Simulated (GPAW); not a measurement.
# A GW run on TiO2 (C2/m) in GPAW, with inputs changed

Aim: change inputs of a GW run on TiO2 (C2/m) and see what moves.

Calculated with GPAW 26.7.0; LDA and many-body steps on it, plane waves.

**1. The structure**

The structure is monoclinic, space group C2/m (No. 12). The conventional cell has a = 12.307 Å, b = 3.767 Å, c = 6.616 Å, α = 90.00°, β = 106.95°, γ = 90.00°. Ti has 5 O at 1.78 to 2.03 Å nearest. Ti has 6 O at 1.86 to 2.16 Å nearest. Nearest to O lie 3 Ti at 1.86 to 2.16 Å. Nearest to O lie 3 Ti at 1.94 to 2.03 Å. O has 2 Ti at 1.78 to 1.87 Å nearest. Nearest to O lie 3 Ti at 1.96 to 2.16 Å. Farther neighbours and most contacts between anions are not listed.

Coordinates:

```xyz
12
Lattice="6.1536 -1.8835 0.0000 6.1536 1.8835 0.0000 -1.9283 0.0000 6.3290" Properties=species:S:1:pos:R:3 pbc="T T T"
Ti    8.5226    0.0000    4.5330
Ti   -0.1400    0.0000    4.4961
Ti    1.8562    0.0000    1.7959
Ti   10.5189    0.0000    1.8329
O     0.0047    0.0000    2.3416
O     6.4903    0.0000    4.4721
O     1.6255    0.0000    0.0298
O    10.3741    0.0000    3.9874
O     8.3943    0.0000    2.1993
O     8.7534    0.0000    6.2992
O     1.9846    0.0000    4.1297
O     3.8886    0.0000    1.8569
```

The cell and positions are those that the Materials Project relaxed with its own functionals (PBE, PBE+U or r2SCAN), kept fixed. This is not the form that TiO2 usually takes at ambient conditions.

**2. Base**

This step: GPAW 26.7.0; G0W0 on LDA, plane waves, PAW.

G0W0 replaces the xc potential by the self-energy, built once from these orbitals. Only a window of levels is corrected, while the sums run over the empty bands that the input names.

File run.py:

```python
import json
import numpy as np
from gpaw.mpi import world
from gpaw.response.g0w0 import G0W0

gw = G0W0('full.gpw',
    filename='gw',
    kpts=[0, 3],
    bands=(46, 50),
    ecut=65,
    nbands=174,
    integrate_gamma='WS',
    ppa=True)
gw.calculate()
res = {mode: {k: v for k, v in r.items() if k != 'sigma_eskwn'}
       for mode, r in gw.all_results.items()}

if world.rank == 0:
    with open('result.json', 'w') as f:
        json.dump(res, f, default=lambda x: x.tolist())
```

Started as:

```sh
$ mpirun -n 8 gpaw python run.py
```

Numbers of over 12 decimals in the logs are rounded to 6 here.

What it wrote:

```text
Using integrator: PointIntegrator
FrequencyGridDescriptor(from 0.000+0.000j to 0.000+27.211j eV, 2 points)
Nonperiodic BCs:  [False False False]
Using integrator: PointIntegrator
FrequencyGridDescriptor(from 0.000+0.000j to 0.000+27.211j eV, 2 points)
Nonperiodic BCs:  [False False False]
  ___  _ _ _
 |   || | | |
 | | || | | |
 |__ ||_____|
 |___|

BZ k-points: Symmetries present (total): 4

  [... matrices ...]
32 k-points: 4 x 4 x 2 Monkhorst-Pack grid + [1/8,1/8,1/4]
14 k-points in the irreducible part of the Brillouin zone
       k-points in crystal coordinates                weights
   0:     0.00000000    0.00000000    0.00000000          1/32
   1:     0.00000000    0.00000000    0.50000000          1/32
   2:     0.25000000   -0.25000000    0.00000000          2/32
   3:     0.25000000   -0.25000000    0.50000000          2/32
   4:     0.25000000    0.00000000    0.00000000          4/32
   5:     0.25000000    0.00000000    0.50000000          4/32
   6:     0.25000000    0.25000000    0.00000000          2/32
   7:     0.25000000    0.25000000    0.50000000          2/32
   8:     0.50000000    0.00000000    0.00000000          2/32
   9:     0.50000000    0.00000000    0.50000000          2/32
          ...
  13:     0.50000000    0.50000000    0.50000000          1/32

Distributing spins, k-points and bands (1 x 2 x 4) over 8 processes
Number of blocks: 1

Quasi particle states:
k-points (IBZ indices): [0, 3]
Band range: (46, 50)
  [... matrices ...]
Computational parameters:
Plane wave cut-off: 65 eV
Number of bands: 174
Coulomb cutoff: None
Broadening: 0.1 eV

fxc modes: GW
Kernel: RPA
Using Godby-Needs plasmon-pole approximation:
  Fitting energy: i*E0, E0 = 1.000 Hartree
Summing all q:

Calculating screened Coulomb potential
No Coulomb truncation
FrequencyGridDescriptor(from 0.000+0.000j to 0.000+27.211j eV, 2 points)
Removing empty qpoint cache files...

Calculating chi0 body with:
    Ground state adapter containing:
    Number of spins: 1
    Number of kpoints: 32
    Number of irreducible kpoints: 14
    Number of completely occupied states: 48
    Number of partially occupied states: 48
    Occupied states memory: 46.875 M / cpu

    Linear response parametrization:
    q_c: [0.0, 0.0, 0.0]
    Number of frequency points: 2
    Planewave cutoff: 65.0
    Number of bands: 174
    Number of planewaves: 177
    Broadening (eta): 1e-06
    comm.size: 8
    kncomm.size: 8
    blockcomm.size: 1

    Memory estimate of potentially large arrays:
        chi0_wGG: 0.956085 M / cpu
Integrating chi0 body.

Symmetries of q_c:
    Direct symmetries (Uq -> q): 4
    Indirect symmetries (TUq -> q): 0
In total 4 allowed symmetries.

  [... matrices ...]
14 groups of equivalent kpoints. 56.25% reduction.

Integral kind: response function
Integrating chi0 head and wings.

Symmetries of q_c:
    Direct symmetries (Uq -> q): 4
    Indirect symmetries (TUq -> q): 0
In total 4 allowed symmetries.

  [... matrices ...]
14 groups of equivalent kpoints. 56.25% reduction.

Integral kind: response function wings

Calculating chi0 body with:
    Ground state adapter containing:
    Number of spins: 1
    Number of kpoints: 32
    Number of irreducible kpoints: 14
    Number of completely occupied states: 48
    Number of partially occupied states: 48
    Occupied states memory: 46.875 M / cpu

    Linear response parametrization:
[... the further q-points ...]

Results:
f:      Occupation numbers
eps:     KS-eigenvalues [eV]
vxc:     KS vxc [eV]
exx:     Exact exchange [eV]
sigma:   Self-energies [eV]
dsigma:  Self-energy derivatives
Z:       Renormalization factors
qp:      QP-energies [eV]

k-point 0 (0): (0.000, 0.000, 0.000)                GW
band       f     eps     vxc     exx   sigma  dsigma       Z      qp
                                                                   GW
  46   1.000   2.447 -21.076 -25.675   4.908  -0.316   0.760   2.681
  47   1.000   2.618 -20.454 -25.129   4.911  -0.323   0.756   2.795
  48   0.000   5.475 -21.798 -13.308  -5.451  -0.303   0.767   7.807
  49   0.000   5.827 -22.272 -13.704  -5.473  -0.311   0.763   8.190

k-point 1 (3): (0.250, -0.250, 0.500)                GW
band       f     eps     vxc     exx   sigma  dsigma       Z      qp
                                                                   GW
  46   1.000   2.646 -20.538 -25.075   4.798  -0.322   0.756   2.843
  47   1.000   2.798 -20.763 -25.228   4.765  -0.322   0.757   3.025
  48   0.000   5.881 -22.423 -13.454  -5.765  -0.313   0.762   8.322
  49   0.000   5.900 -22.213 -13.616  -5.485  -0.310   0.764   8.276
```

Wall time 4.8 min (8 MPI ranks of Arm Neoverse V2, shared host); peak memory 5.1 GiB.

Numbers from this step:

| Item | Value |
| --- | --- |
| G0W0 gap on the points computed | 4.782 eV |
| least direct G0W0 gap on the computed points | 5.012 eV |
| Z at the valence top | 0.7565 |
| Z at the conduction bottom | 0.7674 |
| starting gap on the mesh | 2.677 eV |
| k of the valence top | 0.25, -0.25, 0.5 |
| k of the conduction bottom | 0, 0, 0 |

The gap on the mesh goes from 2.68 eV to 4.78 eV, a correction of +2.11 eV.

**3. Low response cutoff**

Edit run.py of step 2 so:

```diff
@@ -9,3 +9,3 @@
     bands=(46, 50),
-    ecut=65,
+    ecut=30,
     nbands=174,
```

Started as:

```sh
$ mpirun -n 8 gpaw python run.py
```

What it wrote:

```text
Using integrator: PointIntegrator
FrequencyGridDescriptor(from 0.000+0.000j to 0.000+27.211j eV, 2 points)
Nonperiodic BCs:  [False False False]
Using integrator: PointIntegrator
FrequencyGridDescriptor(from 0.000+0.000j to 0.000+27.211j eV, 2 points)
Nonperiodic BCs:  [False False False]
  ___  _ _ _
 |   || | | |
 | | || | | |
 |__ ||_____|
 |___|

BZ k-points: Symmetries present (total): 4

  [... matrices ...]
32 k-points: 4 x 4 x 2 Monkhorst-Pack grid + [1/8,1/8,1/4]
14 k-points in the irreducible part of the Brillouin zone
       k-points in crystal coordinates                weights
   0:     0.00000000    0.00000000    0.00000000          1/32
   1:     0.00000000    0.00000000    0.50000000          1/32
   2:     0.25000000   -0.25000000    0.00000000          2/32
[...]
9:     0.50000000    0.00000000    0.50000000          2/32
          ...
  13:     0.50000000    0.50000000    0.50000000          1/32

Distributing spins, k-points and bands (1 x 2 x 4) over 8 processes
Number of blocks: 1

Quasi particle states:
k-points (IBZ indices): [0, 3]
Band range: (46, 50)
  [... matrices ...]
Computational parameters:
Plane wave cut-off: 30 eV
Number of bands: 174
Coulomb cutoff: None
Broadening: 0.1 eV

fxc modes: GW
Kernel: RPA
Using Godby-Needs plasmon-pole approximation:
  Fitting energy: i*E0, E0 = 1.000 Hartree
Summing all q:

Calculating screened Coulomb potential
No Coulomb truncation
FrequencyGridDescriptor(from 0.000+0.000j to 0.000+27.211j eV, 2 points)
Removing empty qpoint cache files...

Calculating chi0 body with:
    Ground state adapter containing:
    Number of spins: 1
    Number of kpoints: 32
    Number of irreducible kpoints: 14
    Number of completely occupied states: 48
    Number of partially occupied states: 48
[...]
Number of frequency points: 2
    Planewave cutoff: 30.0
    Number of bands: 174
    Number of planewaves: 59
    Broadening (eta): 1e-06
    comm.size: 8
    kncomm.size: 8
    blockcomm.size: 1

    Memory estimate of potentially large arrays:
        chi0_wGG: 0.106232 M / cpu
Integrating chi0 body.

Symmetries of q_c:
    Direct symmetries (Uq -> q): 4
    Indirect symmetries (TUq -> q): 0
In total 4 allowed symmetries.

  [... matrices ...]
14 groups of equivalent kpoints. 56.25% reduction.

Integral kind: response function
Integrating chi0 head and wings.

Symmetries of q_c:
    Direct symmetries (Uq -> q): 4
    Indirect symmetries (TUq -> q): 0
In total 4 allowed symmetries.

  [... matrices ...]
14 groups of equivalent kpoints. 56.25% reduction.

Integral kind: response function wings

Calculating chi0 body with:
    Ground state adapter containing:
    Number of spins: 1
    Number of kpoints: 32
    Number of irreducible kpoints: 14
    Number of completely occupied states: 48
    Number of partially occupied states: 48
    Occupied states memory: 46.875 M / cpu

    Linear response parametrization:
[... the further q-points ...]

Results:
f:      Occupation numbers
eps:     KS-eigenvalues [eV]
vxc:     KS vxc [eV]
exx:     Exact exchange [eV]
sigma:   Self-energies [eV]
dsigma:  Self-energy derivatives
Z:       Renormalization factors
qp:      QP-energies [eV]

k-point 0 (0): (0.000, 0.000, 0.000)                GW
band       f     eps     vxc     exx   sigma  dsigma       Z      qp
                                                                   GW
  46   1.000   2.447 -21.076 -25.675   4.530  -0.285   0.778   2.393
  47   1.000   2.618 -20.454 -25.129   4.544  -0.293   0.773   2.516
  48   0.000   5.475 -21.798 -13.308  -5.040  -0.283   0.779   8.164
[...]
k-point 1 (3): (0.250, -0.250, 0.500)                GW
band       f     eps     vxc     exx   sigma  dsigma       Z      qp
                                                                   GW
[...]
48   0.000   5.881 -22.423 -13.454  -5.311  -0.290   0.775   8.716
  49   0.000   5.900 -22.213 -13.616  -5.092  -0.288   0.777   8.622
```

Run time: 3.9 min. Hardware: 8 MPI ranks; peak memory 5 GiB.

This step gave:

| Item | Value |
| --- | --- |
| G0W0 gap on the points computed | 5.390 eV |
| least direct G0W0 gap on the computed points | 5.648 eV |
| Z at the valence top | 0.7747 |
| Z at the conduction bottom | 0.7795 |
| starting gap on the mesh | 2.677 eV |
| k of the valence top | 0.25, -0.25, 0.5 |
| k of the conduction bottom | 0, 0, 0 |

**4. Fewer bands**

Edit run.py of step 3 so:

```diff
@@ -9,4 +9,4 @@
     bands=(46, 50),
-    ecut=30,
-    nbands=174,
+    ecut=65,
+    nbands=58,
     integrate_gamma='WS',
```

Started as:

```sh
$ mpirun -n 8 gpaw python run.py
```

What it wrote:

```text
Using integrator: PointIntegrator
FrequencyGridDescriptor(from 0.000+0.000j to 0.000+27.211j eV, 2 points)
Nonperiodic BCs:  [False False False]
Using integrator: PointIntegrator
FrequencyGridDescriptor(from 0.000+0.000j to 0.000+27.211j eV, 2 points)
Nonperiodic BCs:  [False False False]
  ___  _ _ _
 |   || | | |
 | | || | | |
 |__ ||_____|
 |___|

BZ k-points: Symmetries present (total): 4

  [... matrices ...]
32 k-points: 4 x 4 x 2 Monkhorst-Pack grid + [1/8,1/8,1/4]
14 k-points in the irreducible part of the Brillouin zone
       k-points in crystal coordinates                weights
   0:     0.00000000    0.00000000    0.00000000          1/32
   1:     0.00000000    0.00000000    0.50000000          1/32
   2:     0.25000000   -0.25000000    0.00000000          2/32
[...]
9:     0.50000000    0.00000000    0.50000000          2/32
          ...
  13:     0.50000000    0.50000000    0.50000000          1/32

Distributing spins, k-points and bands (1 x 2 x 4) over 8 processes
Number of blocks: 1

Quasi particle states:
k-points (IBZ indices): [0, 3]
Band range: (46, 50)
  [... matrices ...]
Computational parameters:
Plane wave cut-off: 65 eV
Number of bands: 58
Coulomb cutoff: None
Broadening: 0.1 eV

fxc modes: GW
Kernel: RPA
Using Godby-Needs plasmon-pole approximation:
  Fitting energy: i*E0, E0 = 1.000 Hartree
Summing all q:

Calculating screened Coulomb potential
No Coulomb truncation
FrequencyGridDescriptor(from 0.000+0.000j to 0.000+27.211j eV, 2 points)
Removing empty qpoint cache files...

Calculating chi0 body with:
    Ground state adapter containing:
    Number of spins: 1
    Number of kpoints: 32
    Number of irreducible kpoints: 14
    Number of completely occupied states: 48
    Number of partially occupied states: 48
[...]
Number of frequency points: 2
    Planewave cutoff: 65.0
    Number of bands: 58
    Number of planewaves: 177
    Broadening (eta): 1e-06
    comm.size: 8
    kncomm.size: 8
    blockcomm.size: 1

    Memory estimate of potentially large arrays:
        chi0_wGG: 0.956085 M / cpu
Integrating chi0 body.

Symmetries of q_c:
    Direct symmetries (Uq -> q): 4
    Indirect symmetries (TUq -> q): 0
In total 4 allowed symmetries.

  [... matrices ...]
14 groups of equivalent kpoints. 56.25% reduction.

Integral kind: response function
Integrating chi0 head and wings.

Symmetries of q_c:
    Direct symmetries (Uq -> q): 4
    Indirect symmetries (TUq -> q): 0
In total 4 allowed symmetries.

  [... matrices ...]
14 groups of equivalent kpoints. 56.25% reduction.

Integral kind: response function wings

Calculating chi0 body with:
    Ground state adapter containing:
    Number of spins: 1
    Number of kpoints: 32
    Number of irreducible kpoints: 14
    Number of completely occupied states: 48
    Number of partially occupied states: 48
    Occupied states memory: 46.875 M / cpu

    Linear response parametrization:
[... the further q-points ...]

Results:
f:      Occupation numbers
eps:     KS-eigenvalues [eV]
vxc:     KS vxc [eV]
exx:     Exact exchange [eV]
sigma:   Self-energies [eV]
dsigma:  Self-energy derivatives
Z:       Renormalization factors
qp:      QP-energies [eV]

k-point 0 (0): (0.000, 0.000, 0.000)                GW
band       f     eps     vxc     exx   sigma  dsigma       Z      qp
                                                                   GW
  46   1.000   2.447 -21.076 -25.675   4.443  -0.406   0.711   2.336
  47   1.000   2.618 -20.454 -25.129   4.527  -0.437   0.696   2.514
  48   0.000   5.475 -21.798 -13.308  -3.484  -0.400   0.714   9.052
[...]
k-point 1 (3): (0.250, -0.250, 0.500)                GW
band       f     eps     vxc     exx   sigma  dsigma       Z      qp
                                                                   GW
[...]
48   0.000   5.881 -22.423 -13.454  -3.826  -0.431   0.699   9.474
  49   0.000   5.900 -22.213 -13.616  -3.589  -0.419   0.705   9.428
```

Wall time 37 s (8 MPI ranks); peak memory 4.6 GiB; 4.9 min of CPU time.

This step gave:

```
G0W0 gap on the points computed              : 6.328 eV
least direct G0W0 gap on the computed points : 6.538 eV
Z at the valence top                         : 0.7039
Z at the conduction bottom                   : 0.7145
starting gap on the mesh                     : 2.677 eV
k of the valence top                         : 0.25, -0.25, 0.5
k of the conduction bottom                   : 0, 0, 0
```

**5. Fit frequency of the plasmon pole**

Edit run.py of step 4 so:

```diff
@@ -10,5 +10,6 @@
     ecut=65,
-    nbands=58,
+    nbands=174,
     integrate_gamma='WS',
-    ppa=True)
+    ppa=True,
+    E0=5.0)
 gw.calculate()
```

Started as:

```sh
$ mpirun -n 8 gpaw python run.py
```

What it wrote:

```text
Using integrator: PointIntegrator
FrequencyGridDescriptor(from 0.000+0.000j to 0.000+5.000j eV, 2 points)
Nonperiodic BCs:  [False False False]
Using integrator: PointIntegrator
FrequencyGridDescriptor(from 0.000+0.000j to 0.000+5.000j eV, 2 points)
Nonperiodic BCs:  [False False False]
  ___  _ _ _
 |   || | | |
 | | || | | |
 |__ ||_____|
 |___|

BZ k-points: Symmetries present (total): 4

  [... matrices ...]
32 k-points: 4 x 4 x 2 Monkhorst-Pack grid + [1/8,1/8,1/4]
14 k-points in the irreducible part of the Brillouin zone
[...]
GW
  46   1.000   2.447 -21.076 -25.675   4.974  -0.425   0.702   2.710
  47   1.000   2.618 -20.454 -25.129   4.995  -0.440   0.694   2.839
  48   0.000   5.475 -21.798 -13.308  -5.464  -0.415   0.706   7.613
[...]
k-point 1 (3): (0.250, -0.250, 0.500)                GW
band       f     eps     vxc     exx   sigma  dsigma       Z      qp
                                                                   GW
[...]
48   0.000   5.881 -22.423 -13.454  -5.810  -0.431   0.699   8.088
  49   0.000   5.900 -22.213 -13.616  -5.526  -0.426   0.701   8.053
```

Wall time 4.1 min (8 MPI ranks); peak memory 5.1 GiB.

This step gave:

```
G0W0 gap on the points computed              : 4.554 eV
least direct G0W0 gap on the computed points : 4.773 eV
starting gap on the mesh                     : 2.677 eV
k of the valence top                         : 0.25, -0.25, 0.5
k of the conduction bottom                   : 0, 0, 0
```

Against G0W0 in GPAW (4×4×2 mesh, 174 bands, screening to 65 eV, Godby-Needs plasmon pole), the gap moves by −0.228 eV.

**6. Correction for sheets without truncation**

Edit run.py of step 5 so:

```diff
@@ -11,5 +11,5 @@
     nbands=174,
-    integrate_gamma='WS',
+    integrate_gamma='sphere',
     ppa=True,
-    E0=5.0)
+    q0_correction=True)
 gw.calculate()
```

Started as:

```sh
$ mpirun -n 8 gpaw python run.py
```

What it wrote:

```text
Using integrator: PointIntegrator
FrequencyGridDescriptor(from 0.000+0.000j to 0.000+27.211j eV, 2 points)
Nonperiodic BCs:  [False False False]
Using integrator: PointIntegrator
FrequencyGridDescriptor(from 0.000+0.000j to 0.000+27.211j eV, 2 points)
Nonperiodic BCs:  [False False False]

--- the script ended with ---
AssertionError
```

It took 12 s on 8 MPI ranks; peak memory 1.4 GiB.

The run stopped with an error after 12 s.

The fault put into this input: correction for sheets without truncation.

**7. Point off the mesh**

Edit run.py of step 6 so:

```diff
@@ -7,3 +7,3 @@
     filename='gw',
-    kpts=[0, 3],
+    kpts=[[0.137, 0.291, 0]],
     bands=(46, 50),
@@ -11,5 +11,4 @@
     nbands=174,
-    integrate_gamma='sphere',
-    ppa=True,
-    q0_correction=True)
+    integrate_gamma='WS',
+    ppa=True)
 gw.calculate()
```

Started as:

```sh
$ mpirun -n 8 gpaw python run.py
```

What it wrote:

```text

--- the script ended with ---
ValueError: Could not find k-point: [0.137, 0.291, 0]
```

Elapsed: 11 s, on 8 MPI ranks; peak memory 1.4 GiB.

The run stopped with an error after 11 s.

The program's words: ValueError: Could not find k-point: [0.137, 0.291, 0]

The fault put into this input: point off the mesh.

**8. Side by side**

Times are wall times on 8 MPI ranks of Arm Neoverse V2, shared host, good to a factor of about two.

```
                              run   mesh  bands  screening cutoff (eV)  DFT gap (eV)  gap on the mesh (eV)  direct (eV)     time
                             base  4×4×2    174                     65         2.677                 4.782        5.012  4.8 min
              low response cutoff  4×4×2    174                     30         2.677                 5.390        5.648  3.9 min
                      fewer bands  4×4×2     58                     65         2.677                 6.328        6.538     37 s
fit frequency of the plasmon pole  4×4×2    174                     65         2.677                 4.554        4.773  4.1 min
```

**9. What came out**

```yaml
base: 4.782 eV
low_response_cutoff: 5.390 eV
fewer_bands: 6.328 eV
fit_frequency_of_the_plasmon_pole: 4.554 eV
known_limits: not at the basis limit; coarse k mesh
```

Low response cutoff: +0.607 eV against base (keys changed: ecut_chi). Fewer bands: +1.546 eV against base (keys changed: nbands). Fit frequency of the plasmon pole: −0.228 eV against base (keys changed: E0). Bands and cutoff are finite, so the gap is not at the basis limit. The miss can reach some tenths of an eV and take either sign; the mesh is an error of its own. These stock PAW sets were not made for GW. In the G0W0 runs levels were corrected at 2 k points alone, so a gap called «on the mesh» is the least over those, and an edge elsewhere would be missed. The 4×4×2 mesh is coarse for this cell, which bears on the long-range parts of exchange and screening.

[Paths, hosts, dates, memory and timing lines, banners, echoed tables and standing remarks are left out of the program output.]

[Logs are printed without paths, hosts, clocks, repeated set-up lines and the standing remarks that a program may print on its own settings, such as how far it seeks lower states.]

[Runs of the session that timed out or met a known fault of the program may be left out.]

[Hosts, paths, dates, database ids (printed as entryN), source tags and the programs' standing remarks are cut or masked in the printed files.]
